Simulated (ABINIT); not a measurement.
# Quasiparticle gap of AlP (F-43m) in ABINIT, part 3 of 3

Aim: the G0W0 gap of AlP (F-43m) on LDA, step by step.

ABINIT 10.8.3; LDA and many-body steps on it, plane waves. Known limits of the many-body steps: not at the basis limit; coarse k mesh.

So far. Step 4 (Empty states on the mesh, 4×4×4 mesh, 166 bands): On this mesh the gap is 1.463 eV. Step 5 (Screening, 4×4×4 mesh, 158 bands, screening to 264 eV): Local fields lower ε∞ by 12 %. On a Γ-centred mesh this coarse the value itself is usually too large, while a short band sum pulls it down.

### Step 6. Self-energy, 4×4×4 mesh, 158 bands, screening to 264 eV

The self-energy is evaluated for the states that the input lists, and the levels follow from it, in one-shot runs by the linearised quasiparticle equation.

This step: G0W0 on LDA, plane waves, norm-conserving pseudopotentials.

Contents of run.abi:

```
acell 3*1.0 Angstrom
rprim 
  -0.000000000000 2.736483713000 2.736483713000
  2.736483713000 -0.000000000000 2.736483713000
  2.736483713000 2.736483713000 -0.000000000000
ntypat 2
znucl 13 15
natom 2
typat 1 2
xred 
  0.000000000000 0.000000000000 0.000000000000
  0.750000000000 0.750000000000 0.750000000000
pp_dirpath "pseudos"
pseudos "Al.upf, P.upf"
ecut 18
ngkpt 4 4 4
nshiftk 1
shiftk 0 0 0
kptopt 1
chksymbreak 0
istwfk *1
occopt 1
irdwfk 1
optdriver 4
nband 158
gwcalctyp 0
ecutsigx 18
symsigma 1
nkptgw 3
kptgw 
  0.0000000000 0.0000000000 0.0000000000
  0.5000000000 0.5000000000 0.0000000000
  0.5000000000 0.0000000000 0.0000000000
bdgw 
  2 8
  3 6
  3 7
ecuteps 9.7
irdscr 1
ppmodel 1
indata_prefix "in"
outdata_prefix "out"
tmpdata_prefix "tmp"
```

Started as:

```sh
$ OMP_NUM_THREADS=1 mpirun -n 8 abinit run.abi > log
```

Numbers of over 12 decimals in the logs are rounded to 6 here.

Log:

```text
.Version 10.8.3 of ABINIT. v10.8.2 released Aug 2026.

 Symmetries : space group F-4 3 m (#216); Bravais cF (face-center cubic)
[... echo of the input left out ...]
== DATASET  1 ==================================================================
-   mpi_nproc: 8, omp_nthreads: 1 (-1 if OMP is not activated)

--- !DatasetInfo
iteration_state: {dtset: 1, }
dimensions: {natom: 2, nkpt: 8, mband: 158, nsppol: 1, nspinor: 1, nspden: 1, mpw: 1036, }
cutoff_energies: {ecut:  18.0, pawecutdg:  -1.0, }
electrons: {nelect:   8.00000000E+00, charge:   0.00000000E+00, occopt:   1.00000000E+00, tsmear:   1.00000000E-02, }

 SIGMA: Calculation of the GW corrections

 Based on a program developped by R.W. Godby, V. Olevano, G. Onida, and L. Reining.
 Incorporated in ABINIT by V. Olevano, G.-M. Rignanese, and M. Torrent.
.Using double precision arithmetic ; gwpc =  8

[... cell and pseudopotentials left out ...]
--------------------------------------------------------------------------------

 ==== K-mesh for the wavefunctions ====
 Number of points in the irreducible wedge :     8
[... list of points left out ...]
 Together with 24 symmetry operations and time-reversal symmetry
 yields    64 points in the full Brillouin Zone.

 ==== Q-mesh for screening function ====
 Number of points in the irreducible wedge :     8
[... list of points left out ...]
 Together with 24 symmetry operations and time-reversal symmetry
 yields    64 points in the full Brillouin Zone.

 vcoul_init : cutoff-mode = AUXILIARY_FUNCTION
 q-points for optical limit:   1
     1)      0.000010    0.000020    0.000030
 setmesh: FFT mesh size selected  =    27x   27x   27
          total number of points  =        19683

 Number of electrons calculated from density =    8.0000; Expected =    8.0000
 average of density, n =  0.028926
 r_s =    2.0209
 omega_plasma =   16.4058 [eV]

 === KS Band Gaps ===
  >>>> For spin  1
   Minimum direct gap =   3.0274 [eV], located at k-point      :   0.0000  0.0000  0.0000
   Fundamental gap    =   1.4634 [eV], Top of valence bands at :   0.0000  0.0000  0.0000
                                       Bottom of conduction at :   0.5000  0.5000  0.0000
 SIGMA fundamental parameters:
 PLASMON POLE MODEL  1
 number of plane-waves for SigmaX                  965
 number of plane-waves for SigmaC and W            411
 number of plane-waves for wavefunctions           965
 number of bands                                   158
 number of independent spin polarizations            1
 number of spinorial components                      1
 number of k-points in IBZ                           8
 number of q-points in IBZ                           8
 number of symmetry operations                      24
 number of k-points in BZ                           64
 number of q-points in BZ                           64
 number of frequencies for dSigma/dE                 9
 frequency step for dSigma/dE [eV]                0.25
 number of omega for Sigma on real axis              0
 max omega for Sigma on real axis  [eV]           0.00
 zcut for avoiding poles [eV]                     0.10

 EPSILON^-1 parameters (SCR file):
 dimension of the eps^-1 matrix on file            411
 dimension of the eps^-1 matrix used               411
 number of plane-waves for wavefunctions           965
 number of bands                                   158
 number of q-points in IBZ                           8
 number of frequencies                               2
 number of real frequencies                          1
 number of imag frequencies                          1

 matrix elements of self-energy operator (all in [eV])

 Perturbative Calculation

--- !SelfEnergy_ee
iteration_state: {dtset: 1, }
kpoint     : [   0.000,    0.000,    0.000, ]
spin       : 1
KS_gap     :    3.027
QP_gap     :    3.991
Delta_QP_KS:    0.963
data: !SigmaeeData |
     Band     E0 <VxcDFT>   SigX SigC(E0)      Z dSigC/dE  Sig(E)    E-E0       E
        2   4.028 -11.793 -14.116   1.272   0.763  -0.310 -12.595  -0.802   3.226
        3   4.028 -11.793 -14.116   1.272   0.763  -0.310 -12.595  -0.802   3.226
        4   4.028 -11.793 -14.116   1.272   0.763  -0.310 -12.595  -0.802   3.226
        5   7.055 -10.156  -5.568  -4.380   0.776  -0.288  -9.995   0.161   7.216
        6   8.493  -9.557  -4.888  -4.386   0.775  -0.291  -9.338   0.219   8.712
        7   8.493  -9.557  -4.888  -4.386   0.775  -0.291  -9.338   0.219   8.712
        8   8.493  -9.557  -4.888  -4.386   0.775  -0.291  -9.338   0.219   8.712

--- !SelfEnergy_ee
iteration_state: {dtset: 1, }
kpoint     : [   0.500,    0.500,    0.000, ]
spin       : 1
KS_gap     :    3.568
QP_gap     :    4.584
Delta_QP_KS:    1.016
data: !SigmaeeData |
     Band     E0 <VxcDFT>   SigX SigC(E0)      Z dSigC/dE  Sig(E)    E-E0       E
        3   1.923 -10.903 -13.992   1.962   0.754  -0.326 -11.753  -0.850   1.073
        4   1.923 -10.903 -13.992   1.962   0.754  -0.326 -11.753  -0.850   1.073
        5   5.491  -8.435  -4.473  -3.753   0.793  -0.261  -8.269   0.166   5.657
        6   6.366  -9.092  -4.934  -3.849   0.788  -0.268  -8.848   0.244   6.610

--- !SelfEnergy_ee
iteration_state: {dtset: 1, }
kpoint     : [   0.500,    0.000,    0.000, ]
spin       : 1
KS_gap     :    3.394
QP_gap     :    4.420
Delta_QP_KS:    1.027
data: !SigmaeeData |
     Band     E0 <VxcDFT>   SigX SigC(E0)      Z dSigC/dE  Sig(E)    E-E0       E
        3   3.263 -11.490 -14.100   1.521   0.760  -0.316 -12.317  -0.827   2.436
        4   3.263 -11.490 -14.100   1.521   0.760  -0.316 -12.317  -0.827   2.436
        5   6.657  -9.647  -5.329  -4.063   0.782  -0.279  -9.448   0.200   6.856
        6   8.763  -9.277  -4.490  -4.442   0.778  -0.286  -9.009   0.268   9.031
        7   8.763  -9.277  -4.490  -4.442   0.778  -0.286  -9.009   0.268   9.031

== END DATASET(S) ==============================================================
================================================================================

 -outvars: echo values of variables after computation  --------
           etotal      0.0000000000E+00
            nband         158
             nkpt           8
          spgroup         216
 [... the other variables as echoed above ...]

 Calculation completed.
```

The job ended after 29 s (8 MPI ranks of AMD EPYC 7B13 (Zen 3), shared host; peak memory 1.6 GiB).

This step gave:

| Quantity | Value |
| --- | --- |
| G0W0 gap on the points computed | 2.431 eV |
| starting gap on the mesh | 1.463 eV |
| k of the valence top | 0, 0, 0 |
| k of the conduction bottom | 0.5, 0.5, 0 |
| Z at the valence top | 0.763 |
| Z at the conduction bottom | 0.793 |
| least direct G0W0 gap on the computed points | 3.99 eV |

The gap on the mesh goes from 1.46 eV to 2.43 eV, a correction of +0.97 eV.

Limits: finite bands, cutoff and mesh; coarse k mesh. v1 is the top filled band, c1 the lowest empty one. Levels before and after the correction, in eV, zero at the valence-band top of each column:

```csv
,conduction bottom,valence top
Kohn-Sham,1.46,0.00
G0W0,2.43,0.00
```

|  | level | energy (eV) |
| --- | --- | --- |
| Kohn-Sham | Γ v3-v1 | 0.000 |
| Kohn-Sham | Γ c1 | 3.027 |
| Kohn-Sham | Γ c2-c4 | 4.465 |
| Kohn-Sham | (0.5 0.5 0) v2-v1 | -2.105 |
| Kohn-Sham | (0.5 0.5 0) c1 | 1.463 |
| Kohn-Sham | (0.5 0.5 0) c2 | 2.339 |
| G0W0 | Γ v3-v1 | 0.000 |
| G0W0 | Γ c1 | 3.990 |
| G0W0 | Γ c2-c4 | 5.486 |
| G0W0 | (0.5 0.5 0) v2-v1 | -2.153 |
| G0W0 | (0.5 0.5 0) c1 | 2.431 |
| G0W0 | (0.5 0.5 0) c2 | 3.384 |

### Step 7. Where the time went

Times are wall times on 8 MPI ranks of AMD EPYC 7B13 (Zen 3), shared host, good to a factor of about two.

```csv
step,time,share,memory (GiB)
ground state,2.7 s,6 %,0.08
bands along the symmetry lines,3.3 s,7 %,0.49
empty states on the mesh,3.2 s,7 %,0.78
screening,7.8 s,17 %,1.0
self-energy,29 s,63 %,1.6
```

### Step 8. Summary of results

```
LDA gap              : 1.46 eV, indirect
G0W0 gap on the mesh : 2.43 eV
GW settings          : 4×4×4 mesh, 158 bands, screening to 264 eV, Godby-Needs plasmon pole
known limits         : not at the basis limit; coarse k mesh
```

What this shows: G0W0 moves the gap on the mesh from 1.46 eV to 2.43 eV (+0.97 eV), with Z of 0.76 and 0.79 at the edges. Local fields lower the RPA ε∞ on this mesh from 13.13 to 11.57; a Γ-centred mesh this coarse tends to raise both, most where the direct gap is narrow, while a short band sum lowers them. Only 3 of the mesh's irreducible points were corrected, so a valley elsewhere could overtake. The dearest step here is «self-energy». Bands and cutoff are finite, so the gap is not at the basis limit. The miss can reach some tenths of an eV and take either sign; the mesh is an error of its own. In the G0W0 run levels were corrected at 3 k points alone, so a gap called «on the mesh» is the least over those, and an edge elsewhere would be missed. The 4×4×4 mesh is coarse for this cell, which bears on the long-range parts of exchange and screening.

[Paths, hosts, dates, memory and timing lines, banners, echoed tables and standing remarks are left out of the program output.]

[Logs are printed without paths, hosts, clocks, repeated set-up lines and the standing remarks that a program may print on its own settings, such as how far it seeks lower states.]

[Runs of the session that timed out or met a known fault of the program may be left out.]

[Hosts, paths, dates, database ids (printed as entryN), source tags and the programs' standing remarks are cut or masked in the printed files.]

[G0W0 gaps are taken among the corrected bands and points alone; a level outside them can change the order at an edge.]

[Where the unnamed code stands beside ABINIT at settings called matched, ABINIT's density can come from a denser mesh and the files from another edition; pairs whose starting gaps differed by over 0.03 eV were left out, so agreement reads better than it is.]
